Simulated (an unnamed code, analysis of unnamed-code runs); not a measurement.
# The hydrogen interstitial H_i (bond centre, by N) in GaN (F-43m) at charge 0, part 2 of 2

How does the lattice of GaN (F-43m) respond to H_i (bond centre, by N) at charge 0, and which states lie at the filling edge? The model is a cell of 54 host atoms with 1 H put in.

unnamed code; plane-wave PAW DFT, PBE; relaxation and single points of a defect supercell.

So far: The starting structure; Geometry, PBE.

## 3. Single point on the relaxed structure

Level of this step: plane-wave PAW DFT, PBE; single point of a neutral defect supercell on the structure relaxed with PBE; PAW set soft_1 (unnamed code).

The relaxed structure is kept and the sampling changed to a 2×2×2 shifted mesh. This run also reports how far each state near the gap is spread, and the spin density at the nuclei.

The sampling is now a 2×2×2 shifted mesh.

Input file q0_M1.point/input.yaml:

```yaml
crystal:
  checkpoint: "../q0_M1.relax_smeared.run"
  host: checkpoint
basis:
  ecutwfc: 420
  xc_grid: 2
hamiltonian:
  xc: pbe
  pseudopotentials: { kind: paw, paw: { folder: soft_1 } }
kpoints:
  mp_grid: { grid: [2, 2, 2], shift: [0.5, 0.5, 0.5] }
magnetization:
  spin_polarized: true
  initial_magnetization: 1
  spin_locking: { lock_magnetization: hard }
scf:
  occupations: { method: fermi_dirac, width: 0.01 }
  max_iter: 80
output:
  forces: true
  eigenvalues: true
  charged_corrections:
    epsilon: 6.0
    static_epsilon: 10.56
    defect_position: [0.375, 0.541667, 0.375]
  eigenstates: { localisation: true }
  populations: true
  efg: {}
  band_densities: [{ bands: [v1, v1] }, { bands: [c1, c1] }]
  write_density: true
  write_potential: true
  volumetric_format: npy
  elf: true
checkpoint:
  read: "../q0_M1.relax_smeared.run"
  write: "../q0_M1.point.run"
  compress: false
  write_wavefunctions: false
  write_every: 100000
```

Command:

```bash
$ dft run input.yaml --threads 4 --pin off --max-ram 7536MiB --backend cpu --events-out ev --progress --plain --runs-dir out
```

Numbers of over 12 decimals in the logs are rounded to 6 here.

The log of the run:

```text
[...]
crystal.checkpoint: the structure is that of <dir>, a `relax` run, at its step 15: its result, under pbe at a charge of 0 e; 55 atoms read, 0 with a starting moment; crystal.structure_sha256 for this input is
[...]
Crystal: 55 atoms, lattice volume = 635.339 Å³
Basis set: ecut = 420 eV, 12387 PW (Γ), exchange–correlation on 144×144×144 points (8 copies of the dense FFT grid, shifted against one another)
Bands: 299, of which v1, the nominal top of the filled ones, is band 244 counted from 1 (243 counted from 0)
Symmetry: 1 space group operations
[...]
k-points: 4 of 8 (time reversal used)
[...]
Stability of the state it starts from, as read at its close in the collinear treatment: not read negative (Ritz values of 1 − χ₀K, real part plus size of imaginary part, from 1.1 to 1.3, by its mixing steps under no symmetry); [...]
Starting moments: Σ|m| = 1 μB on 55 of 55 sites; this step starts from the density that it was given
[...]
iter 1 solved again at ethr=1.42e-4 eV; its pass at ethr=3.10e-3 eV (dr2=6.91e-1 eV) is discarded
[...]
SCF iter   9: F=-112546.668768 eV  HF=-112546.668768 eV  |F-HF|=5.01e-9  |Δ(HF+E_count)|=   1.08e-7  Δρ=1.18e-6 (↑1.17e-6 ↓1.18e-6)  dr2=3.06e-8  dr2_m=3.54e-10  M=1.000 μB ∫|m|=1.048 μB  ethr=2.05e-11  ⟨swp⟩=9.4  Hψ=14995  notcnv=0
SCF 1 converged in 9 iterations: F = -112546.668768 eV  dr2 = 3.06e-8
[...]
SCF converged after 9 iterations
[...]
Magnetization: 1.0000 μB (244.0000 up, 243.0000 down)
Absolute magnetization: 1.0113 μB (∫|ρ↑−ρ↓|, with the PAW one-centre terms)
[...]
Per-site moments (μB) at R_I (Å): [(0.00232311, 0.811570), (0.019894, 0.811050), (0.00247476, 0.792087), [... 52 left out ...]
Free energy (F): -112546.668768 eV
[...]
Internal energy: -112546.668768 eV  (E = F + TS)
E sigma→0 (E₀):  -112546.668768 eV
Entropy (-TS):   -0.000001 eV (-0.000 meV/atom)
Fermi energy:    11.900212 (↑ 12.471712, ↓ 10.314815) eV
[...]
--- Forces (eV/Å), atoms counted from 1 ---
  atom   1  Ga     0.00599341     0.02892934     0.01021743
  atom   2  N      0.02024386    -0.08102157    -0.00158461
  [... 9 atoms left out ...]
  atom  12  N      0.00433905     0.03194723    -0.04880237
  [... 3 atoms left out ...]
  atom  16  N      0.10207281    -0.10728298    -0.26609422
  [... 10 atoms left out ...]
  atom  27  Ga     0.03601895    -0.01900492     0.02978118
  atom  28  N      0.01636797     0.25479369    -0.24752722
  atom  29  Ga    -0.02750305    -0.08497968     0.08428194
  [... 2 atoms left out ...]
  atom  32  N     -0.29238431    -0.14678461     0.15116013
  atom  33  Ga    -0.04108283     0.01907835    -0.03776147
  atom  34  N      0.09644205     0.28075693     0.10775055
  [... 10 atoms left out ...]
  atom  45  Ga     0.03508848    -0.03088590     0.00942720
  [... 9 atoms left out ...]
  atom  55  H      0.17895186    -0.23511208     0.23144882
  max |Σ_I F_I| component: 7.48e-6 eV/Å
--- PAW observables at the nuclei: V_zz in 10²¹ V/m², potentials from the cell's mean, atoms counted from 1 ---
  [... 22 lines on atoms farther from the defect left out ...]
  atom  12  N  V_zz =    +0.233441   η = 0.5962   by run symmetry: allowed
            electrostatic potential = -517.584101 V   contact ρ = 1416.386893 e/Å³   contact ρ_s (e/Å³): all electrons +0.487565, valence +0.495212
  [... 6 lines on atoms farther from the defect left out ...]
  atom  16  N  V_zz =    +1.331548   η = 0.1309   by run symmetry: allowed
[...]
atom  27  Ga V_zz =    +3.825131   η = 0.6247   by run symmetry: allowed
[...]
atom  28  N  V_zz =    +4.016089   η = 0.1223   by run symmetry: allowed
[...]
atom  29  Ga V_zz =    +3.671962   η = 0.0371   by run symmetry: allowed
[...]
atom  32  N  V_zz =    +1.080683   η = 0.7714   by run symmetry: allowed
[...]
atom  33  Ga V_zz =   +24.228740   η = 0.0936   by run symmetry: allowed
[...]
atom  34  N  V_zz =    +1.332508   η = 0.2707   by run symmetry: allowed
[...]
atom  45  Ga V_zz =    +3.779014   η = 0.6356   by run symmetry: allowed
[...]
atom  55  H  V_zz =    +4.094001   η = 0.0174   by run symmetry: allowed
[...]
--- Band table (eV; the first three rows and the last of 8) ---
[...]
[... further k-points left out ...]
--- Löwdin populations: 55 sites ---
  site symbol       q [e]    m [muB]
     0     Ga     12.2326     0.0120
     1      N      5.7523     0.0246
  [... 9 atoms left out ...]
    11      N      5.7527     0.0201
  [... 3 atoms left out ...]
    15      N      5.7524     0.0387
  [... 10 atoms left out ...]
    26     Ga     12.2178     0.0124
    27      N      5.7052     0.0217
    28     Ga     12.2208     0.0127
  [... 2 atoms left out ...]
    31      N      5.7507     0.0412
    32     Ga     12.2359     0.0451
    33      N      5.7523     0.0378
  [... 10 atoms left out ...]
    44     Ga     12.2181     0.0118
  [... 9 atoms left out ...]
    54      H      0.7671     0.0049
  spilling = 0.001484 (of n_electrons = 487.000000)
--- Band densities, each state counted as filled ---
  window                                       electrons  max residual (eV)  cut levels
  bands: [v1, v1]                    1.000000 + 1.000000             1.8e-4           0
  bands: [c1, c1]                    1.000000 + 1.000000             2.1e-4           0
```

Wall time 3.1 min (4 threads of Arm Neoverse V1, shared host); peak memory 4 GiB; 11 min of CPU time.

The column dr2 measures how far the density is from self-consistency, as an energy; F and HF (Harris–Foulkes) agree once it is small.

Under PBE at a 2×2×2 shifted mesh the largest force component on this structure is 0.29 eV/Å, so it isn't at rest in these settings.

States next to the filling edge at the first k-point, on the run's own zero (eigenstates.tsv). The participation number counts the atoms that a state is spread over, of 55; bands count from 0.

```csv
spin,band,energy (eV),occupation,participation,largest share on,share
down,237,8.517,1.00,33.3,N36,0.05
down,238,8.548,1.00,32.6,N26,0.05
down,239,8.730,1.00,35.5,N2,0.04
down,240,8.749,1.00,36.2,N2,0.04
down,241,9.156,1.00,31.7,N48,0.05
down,242,9.180,1.00,33.9,N20,0.04
down,243,11.449,0.00,53.0,N32,0.03
down,244,12.719,0.00,12.8,Ga33,0.21
down,245,13.016,0.00,38.4,Ga33,0.08
down,246,13.301,0.00,49.0,Ga33,0.03
down,247,13.443,0.00,50.3,Ga7,0.03
up,238,8.519,1.00,32.6,N52,0.05
up,239,8.702,1.00,35.4,N2,0.04
up,240,8.721,1.00,36.2,N2,0.04
up,241,9.129,1.00,31.6,N48,0.05
up,242,9.151,1.00,33.8,N6,0.04
up,243,11.391,1.00,52.7,N32,0.03
up,244,12.603,0.00,12.4,Ga33,0.21
up,245,12.940,0.00,35.6,Ga33,0.09
up,246,13.241,0.00,49.7,Ga41,0.03
up,247,13.386,0.00,50.3,Ga7,0.03
up,248,13.436,0.00,49.1,N6,0.03
```

Valence electrons by atom (Löwdin), nearest atoms first, with the excess over far atoms of the same element, which can also hold differences between inequivalent host sites (the log counts sites from 0):

```csv
atom,distance from the centre (Å),electrons,excess
H55,0.51,0.767,-
N28,1.27,5.705,-0.048
Ga33,1.49,12.236,0.002
N32,2.48,5.751,-0.002
Ga29,2.50,12.221,-0.013
N16,2.53,5.752,-0.001
N34,2.53,5.752,-0.001
Ga27,2.60,12.218,-0.016
```

The atoms' spheres hold 0.56 of the 1 μB, none over 0.04 μB.

Contact couplings A = (2/3) μ0 ge μB gN μN ρs / (2S h), for each element's most abundant magnetic isotope:

```csv
atom,isotope,distance from the centre (Å),contact spin density (e/Å³),A (MHz)
Ga33,69Ga,1.49,2.65,421.7
Ga31,69Ga,3.35,0.894,142.6
Ga19,69Ga,4.13,0.874,139.3
Ga15,69Ga,3.37,0.872,139.0
Ga51,69Ga,3.37,0.831,132.5
Ga25,69Ga,5.17,0.827,131.9
Ga35,69Ga,3.39,0.827,131.9
Ga49,69Ga,3.35,0.812,129.4
Ga21,69Ga,4.12,0.802,127.8
Ga9,69Ga,5.18,0.789,125.8
```

Spin density in the ab plane at fractional z = 0.375, through the centre, with atoms of Ga and N and H within 0.45 Å of it.

Ten even steps from '0' (-0.07 × 1e-2 e/Å³) to '9' (4.73 × 1e-2 e/Å³), each cell a mean:
```
000000000000000000000000000
000000000000000000000000000
000001100000000000000000000
000001100010000000000000000
025400110045100000012100000
016930010049510000013310000
002530011003410000001210000
000000011100000000000000000
000000011110000000000000000
000000011211000000000000000
000000000111000000000000000
000000000000000000000000000
012100000001000000022100000
013310000015410000013310000
001210000002310000001210000
000000000000000000000000000
000000000000000000000000000
000000000000000000000000000
000000000000000000000000000
000000000000000000000000000
023100000012100000012100000
015510000013200000012310000
002320000001210000001210000
000000000000000000000000000
```
Columns run along a (9.6 Å), rows up along b (9.6 Å). Atoms in or near the plane, at fractional coordinates: Ga at (0.00, 0.01), N at (0.08, 0.08), Ga at (0.00, 0.34), N at (0.08, 0.42), Ga at (0.00, 0.67), N at (0.08, 0.75), Ga at (0.33, 0.01), N at (0.42, 0.08), Ga at (0.33, 0.32), N at (0.43, 0.38), Ga at (0.31, 0.73), N at (0.42, 0.75), Ga at (0.67, 0.00), N at (0.75, 0.08) and more.

Valence density in the ab plane at fractional z = 0.375, through the centre, with atoms of Ga and N and H within 0.45 Å of it. It is the smooth field of the valence electrons, not physical close to the nuclei.

Values in units of 1e0 e/Å³, 13 rows by 16 columns, each cell a mean:
```
3.9 0.5 0.2 0.2 1.2 5.1 1.1 0.3 0.2 0.6 6.2 3.2 0.4 0.2 0.3 3.0
0.7 0.6 0.2 0.1 0.2 0.6 0.7 0.3 0.1 0.1 0.4 0.8 0.4 0.1 0.1 0.3
1.2 2.3 1.1 0.5 0.7 0.8 2.0 1.6 0.4 0.2 0.4 1.5 1.9 0.6 0.2 0.3
1.1 1.7 1.5 0.9 3.9 2.3 1.3 1.8 0.9 1.0 2.0 1.1 2.0 1.3 0.7 2.1
6.1 0.5 0.3 0.3 0.6 1.0 0.4 0.3 0.3 1.1 8.7 3.2 0.5 0.4 0.5 6.2
1.1 0.5 0.1 0.1 0.1 0.3 0.3 0.1 0.1 0.2 0.7 1.0 0.3 0.1 0.1 0.4
0.9 1.6 0.6 0.1 0.1 0.4 1.3 0.7 0.1 0.1 0.4 1.3 1.3 0.3 0.1 0.2
0.9 2.4 1.8 0.6 0.5 0.5 1.7 2.3 0.8 0.4 0.6 1.4 2.5 1.2 0.5 0.8
4.9 0.7 0.7 0.6 3.6 6.0 1.0 1.5 1.0 1.0 6.5 2.9 0.8 0.7 0.7 6.8
2.3 0.5 0.2 0.2 0.9 3.9 1.0 0.3 0.2 0.3 2.3 3.0 0.4 0.1 0.2 1.0
0.8 1.0 0.3 0.1 0.2 0.6 1.0 0.5 0.1 0.1 0.3 0.9 0.7 0.2 0.1 0.2
1.0 2.6 1.5 0.4 0.4 0.7 2.1 2.0 0.6 0.3 0.4 1.5 2.4 1.0 0.4 0.4
2.5 1.1 1.2 0.7 3.4 5.1 1.1 1.4 0.8 1.4 5.1 1.3 1.4 1.1 0.9 5.9
```
Columns run along a (9.6 Å), rows up along b (9.6 Å). Atoms in or near the plane, at fractional coordinates: Ga at (0.00, 0.01), N at (0.08, 0.08), Ga at (0.00, 0.34), N at (0.08, 0.42), Ga at (0.00, 0.67), N at (0.08, 0.75), Ga at (0.33, 0.01), N at (0.42, 0.08), Ga at (0.33, 0.32), N at (0.43, 0.38), Ga at (0.31, 0.73), N at (0.42, 0.75), Ga at (0.67, 0.00), N at (0.75, 0.08) and more.

ELF in the ab plane at fractional z = 0.375, through the centre, with atoms of Ga and N and H within 0.45 Å of it. It is the smooth field of the valence electrons, not physical close to the nuclei.

Ten even steps from '0' (0.03) to '9' (0.92), each cell a mean:
```
012343210012454210012454210
111111111111111111011111111
343210012343210012333200013
888631124788741014788631015
887862223787874114788873115
686784112486786212686686212
268885200258887211368786211
025776210125776200025786200
012344221122443210012454210
111111111111111111111111111
333210001453100013333210012
788641002799510015788631014
887874102699852015887873114
686686212577775213686686212
268787211377687311368786211
025786200137888410025786200
012344210013687410002344210
111111111011233211001111111
333210012232100012232210012
788631014677630014677631014
887873114788873114788873114
686686212686686212686685212
268886211268787211368786211
025786200026886200026886200
```
Columns run along a (9.6 Å), rows up along b (9.6 Å). Atoms in or near the plane, at fractional coordinates: Ga at (0.00, 0.01), N at (0.08, 0.08), Ga at (0.00, 0.34), N at (0.08, 0.42), Ga at (0.00, 0.67), N at (0.08, 0.75), Ga at (0.33, 0.01), N at (0.42, 0.08), Ga at (0.33, 0.32), N at (0.43, 0.38), Ga at (0.31, 0.73), N at (0.42, 0.75), Ga at (0.67, 0.00), N at (0.75, 0.08) and more.

From the caveats of place-levels on the PBE run of this state at a 2×2×2 shifted mesh, each cut to its opening words:

- charge 0 (1 μB): a band-filling correction moves a carrier to the host's band edge, which changes its energy by -1.088 eV
- charge 0 (1 μB): its displacements don't fall off away from the defect: farther atoms stand 0.014 Å off the host's places
- charge 0 (1 μB): its moments are held at its close (magnetization.spin_locking), by a field of 0.451 eV a Bohr magneton, and its energy and levels are of the state that this [...]

## 4. Outcome

| Quantity | Value |
| --- | --- |
| charge | 0 |
| total moment | 1.00 μB, locked in the input |
| energy gained in the first finished relaxation of this state as set up | 10.67 eV, from the start as set up |
| largest displacement from the places given at the start | 0.51 Å |
| neighbours of H55 | N 1.01, Ga 1.86, Ga 2.27, Ga 2.27, N 2.45, Ga 2.65 Å |
| states at the filling edge | highest filled above lowest empty |

At charge 0 the cell relaxes by 10.67 eV from its start (a figure that depends in part on that start) in its first finished relaxation; after the last one (PBE) atoms stand up to 0.51 Å from the places given at the start. place-levels (PBE) holds charge 0 at 1 μB, and puts (+1/0) at 1.55 eV (with band filling) above the valence top, with a gap of 1.54 eV. The energy fell by 10.669 eV from the randomly displaced start; against the sites as typed, Ga33 ends farthest off, by 0.51 Å, once the mean shift is taken out. Under PBE at a 2×2×2 shifted mesh, the highest filled level lies above the lowest empty one, over k-points or spin channels, under a smearing of 0.01 eV. Under PBE at a 2×2×2 shifted mesh, the place-levels run that reads this state adds a band-filling term of -1.09 eV, which it does where it finds carriers beyond a band edge of the host. Under PBE the spin or a carrier reads as spread out; as far as it is, those hyperfine couplings shrink as the cell grows and aren't those of a centre alone. Keep in mind: PBE makes the gap too small and tends to spread out bound carriers; force components of up to 0.29 eV/Å remain in a run at the final settings.

[Logs are printed without paths, hosts, clocks, repeated set-up lines and the standing remarks that a program may print on its own settings, such as how far it seeks lower states.]

[Hosts, paths, dates, database ids (printed as entryN), source tags and the programs' standing remarks are cut or masked in the printed files.]

[A defect's name tells the site on which it was built; relaxed atoms can leave that site.]

[For some hosts the program warned that the k-mesh of the response run may be too coarse for force constants and the static dielectric constant; such warnings are not shown here.]
